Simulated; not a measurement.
# Lattice thermal conductivity and heating of a KTaO₃ wire with a boundary length of 10 nm

## Problem

Cubic KTaO₃ is studied as a channel material in oxide electronics. Heat leaving a narrow channel is carried largely by phonons, and the walls or grain boundaries shorten their paths. A designer who uses the bulk conductivity then underestimates the heating.

Consider a boundary length of 10 nm at 300 K. For a round wire with fully diffuse walls, Casimir's length equals the diameter, so the wire is 10 nm thick. In a fine-grained film the boundary length is of the order of the grain size. The bulk conductivity and the median mean free path below are computed values; the starting structure came from the Crystallography Open Database.

| quantity | symbol | value | unit | origin |
| --- | --- | --- | --- | --- |
| bulk conductivity at 300 K, population part, a third of the trace | $\kappa_0$ | 6.693 | W/(m K) | computed [1] |
| mean free path below which half of κ is carried | $\Lambda_{1/2}$ | 3.94 | nm | computed [1] |
| boundary length | $L$ | 10 | nm | setting of the run |
| length of a round wire of diameter L, heated at one end and cooled at the other | $\ell$ | 100 | nm | chosen condition |
| power | $P$ | 0.1 | µW | chosen condition |

[1] Computed: unnamed code, plane waves and PAW, r2SCAN, three-phonon and isotope scattering, relaxation-time approximation, summed on a 13×13×13 mesh of wave vectors.

1. Derive the effect of a boundary on the conductivity and evaluate it with one mean free path for all phonons.
2. Repeat the estimate with the spectrum of mean free paths, and find the single path that would give the same result.
3. The wire is heated at one end and cooled at the other. Find the temperature difference, and compare it with the value the bulk conductivity would give.
4. Judge the one-path model against a calculation that treats every mode separately, at this size and at larger ones.

## Solution

### Boundary scattering and one mean free path

In the relaxation-time picture each phonon mode, with heat capacity $C$ per volume, speed $v$ and mean free path $\Lambda=v\tau$, adds its part to

$$\kappa_0=\frac13\sum C\,v\,\Lambda .$$

Matthiessen's rule treats the boundary as an independent scatterer whose rate $v/L$ adds to the bulk rate:

$$\frac{1}{\tau'}=\frac{v}{\Lambda}+\frac{v}{L},\qquad \Lambda'=\frac{\Lambda}{1+\Lambda/L}.$$

Heat capacities and speeds are kept at their bulk values, so each mode's part of $\kappa_0$ is multiplied by $1/(1+\Lambda/L)$. The one-path model gives all modes the path $\Lambda_{1/2}$, below which half of the bulk conductivity is carried:

$$\kappa_{\rm grey}=\frac{\kappa_0}{1+\Lambda_{1/2}/L}=\frac{6.693}{1+3.94/10}=4.80\ \mathrm{W/(m\,K)}.$$

### The spectrum of mean free paths

Let $F(\Lambda)$ be the share of $\kappa_0$ carried by paths shorter than $\Lambda$. Cutting this curve into half decades, and giving each share $\Delta F_i$ one path $\Lambda_i$, turns the sum over modes into

$$\kappa_{\rm spec}=\kappa_0\sum_i\frac{\Delta F_i}{1+\Lambda_i/L}.$$

The first row below collects all paths up to 1 nm and the last all those above 3.16 nm. They are represented by the middles of the half decades next to those limits.

Share of κ₀ carried by phonons in each half decade of mean free path (from the cumulative curve), and its suppression 1/(1 + Λ/L) at the geometric middle (computed: unnamed code, plane waves and PAW, r2SCAN, three-phonon and isotope scattering, relaxation-time approximation, summed on a 13×13×13 mesh of wave vectors):

| from (nm) | to (nm) | share | Λ (nm) | 1/(1 + Λ/L) | product |
| --- | --- | --- | --- | --- | --- |
| 0 | 1.00 | 0.021 | 0.562 | 0.9468 | 0.0199 |
| 1.00 | 3.16 | 0.360 | 1.78 | 0.8489 | 0.3056 |
| 3.16 | end | 0.619 | 5.62 | 0.6402 | 0.3963 |
| sum |  | 1.000 |  |  | 0.7218 |

With the sum of the products,

$$\kappa_{\rm spec}=6.693\times0.7218=4.83\ \mathrm{W/(m\,K)}.$$

The conductivity falls by about 28 %. Solving $1/(1+\Lambda_{\rm eff}/L)=0.7218$ for the equivalent single path gives

$$\Lambda_{\rm eff}=10\ \mathrm{nm}\times\left(\frac{1}{0.7218}-1\right)=3.85\ \mathrm{nm}.$$

### Heating of the wire

All the power enters at the hot end and crosses the full length $\ell$. With the cross-section $A=\pi L^2/4$, Fourier's law gives

$$\Delta T=\frac{P\ell}{\kappa_{\rm spec}A}=\frac{0.1\times10^{-6}\ \mathrm{W}\times100\times10^{-9}\ \mathrm{m}}{4.83\ \mathrm{W/(m\,K)}\times\pi\,(10\times10^{-9}\ \mathrm{m})^2/4}=26.4\ \mathrm{K}.$$

Since $\Delta T\propto1/\kappa$, the bulk conductivity would give

$$\Delta T_{\rm bulk}=26.4\ \mathrm{K}\times0.7218=19.1\ \mathrm{K}.$$

Boundary scattering therefore adds 7.3 K. Heat released along the channel instead of at its end would travel a shorter way and give a smaller difference, but the ratio of the two results would stay the same.

| step | symbol | value | unit |
| --- | --- | --- | --- |
| conductivity with the one path Λ½ | $\kappa_{\rm grey}$ | 4.80 | W/(m K) |
| conductivity from the spectrum | $\kappa_{\rm spec}$ | 4.83 | W/(m K) |
| single path that would give the same result at this size | $\Lambda_{\rm eff}$ | 3.85 | nm |
| temperature difference | $\Delta T$ | 26.4 | K |
| the same with the bulk conductivity | $\Delta T_{\rm bulk}$ | 19.1 | K |

### How good is one path?

The reference is a fuller calculation, not a measurement. It applies the same boundary rule to every mode.

| quantity | model | reference value | unit | model less reference |
| --- | --- | --- | --- | --- |
| conductivity, one path | 4.80 | 4.73 (a) | W/(m K) | +0.070 (+1.5 %) |
| conductivity, binned spectrum | 4.83 | 4.73 (a) | W/(m K) | +0.10 (+2.1 %) |

(a) Full calculation: unnamed code, plane waves and PAW, r2SCAN, three-phonon and isotope scattering, relaxation-time approximation, summed on a 13×13×13 mesh of wave vectors, a boundary rate v/L added to every mode.

Both estimates are slightly high. The one-path model does well because two errors nearly cancel. It multiplies everything by $4.80/6.693=0.717$, whereas the table of shares has weaker suppression for the short paths (0.9468 and 0.8489) and stronger suppression for the long ones (0.6402).

The binned sum differs from the reference only through its coarse bins, so its slightly larger miss says nothing against using a spectrum. Near the chosen $\Lambda_i$, lengthening the path of either of the two large bins by 1 nm lowers $\kappa_{\rm spec}$ by about 0.17 W/(m K). A shift of some 0.3 nm in both would close the gap. The run's finer cumulative curve shows that most of the gap comes from the middle bin, whose weight leans towards the long end. The coarse bins also explain why $\Lambda_{\rm eff}$ came out below $\Lambda_{1/2}$; the reference, being lower than $\kappa_{\rm grey}$, requires a path above $\Lambda_{1/2}$.

The same comparison at larger boundary lengths is more demanding than it first looks.

The run's values at all its boundary lengths, 300 K (computed: unnamed code, plane waves and PAW, r2SCAN, three-phonon and isotope scattering, relaxation-time approximation, summed on a 13×13×13 mesh of wave vectors):

| L (nm) | κ (W/(m K)) | one-path model |
| --- | --- | --- |
| 30 | 5.84 | 5.92 |
| 100 | 6.41 | 6.44 |
| 300 | 6.59 | 6.61 |
| 1000 | 6.66 | 6.67 |
| 10000 | 6.69 | 6.69 |
| 100000 | 6.69 | 6.69 |

The conductivities approach each other because both tend to the bulk value. The *reduction* from the bulk value is reproduced less well: the model's is about 4 % too small at 10 nm and about 9 % too small at 30 nm. The reason follows from the suppression factor. For $L\gg\Lambda$ it becomes $1-\Lambda/L$, and the reduction depends on the arithmetic mean path, weighted by the shares. For $L\ll\Lambda$ it becomes $L/\Lambda$, and the harmonic mean counts. The effective path thus grows with $L$, and no single number describes the material.

### Trust in the bulk input

The comparison does not test $\kappa_0$, which both sides share. The relaxation-time approximation itself makes this value too low, because it counts every scattering event as fully resistive, even those that largely preserve the heat current. The full solution of the Boltzmann equation with the same forces gives a bulk conductivity about a third higher. As the population part, $\kappa_0$ also leaves out the heat carried by coherences between modes, which would add roughly 0.6 W/(m K) in the bulk.

If all bulk lifetimes were longer by a common factor, $\kappa_0$ and $\Lambda$ would grow together. Near the present values $\kappa_{\rm grey}$ then rises as roughly the 0.7 power of that factor, so doubling the lifetimes raises it by a factor of about 1.6. With longer bulk paths the wire would thus conduct better than computed here, while losing a larger fraction of its bulk conductivity. The heating in kelvin is accordingly less certain than the close agreement above suggests.

### Range of validity

- **Size:** The rule needs diffuse boundaries and a diameter well above the wavelengths of the phonons that carry the heat. In thinner wires confinement changes the phonon spectrum itself. Smooth walls reflect part of the phonons specularly and reduce the conductivity less.
- **Length:** Fourier's law needs $\ell\gg\Lambda$, which holds here. In much shorter channels transport becomes ballistic, and contact resistance, left out here, gains weight.
- **Temperature:** The numbers are for 300 K. On cooling, bulk paths lengthen and the boundary limits more of the modes. The calculation uses harmonic frequencies of the static lattice, with a very soft optical mode. In KTaO₃ this mode stiffens on warming, so temperature-dependent frequencies would be an improvement already at 300 K.
- **Doping:** Dopants and alloying add scattering that shortens the bulk paths, so the boundary matters relatively less. In a strongly doped channel, electrons also carry heat.

Wall times in the study that this comes from, which may hold more runs than are used here (r2SCAN, KTaO3, k-mesh 6×6×6, cutoff 500 eV), all on 1 × NVIDIA GB200 (shared by up to 2 runs) with 18 threads of Arm Neoverse V2, shared host:

| run | atoms | supercell | third-order supercell | dense mesh | runs | wall time |
| --- | --- | --- | --- | --- | --- | --- |
| cell relaxation | 5 | – | – | – | 2 | 2.9 to 6.7 s each |
| finite-displacement phonons and thermal conductivity | 5 in the unit cell | 3×3×3 | 3×3×3 | 13×13×13 | 1 | 23 min |
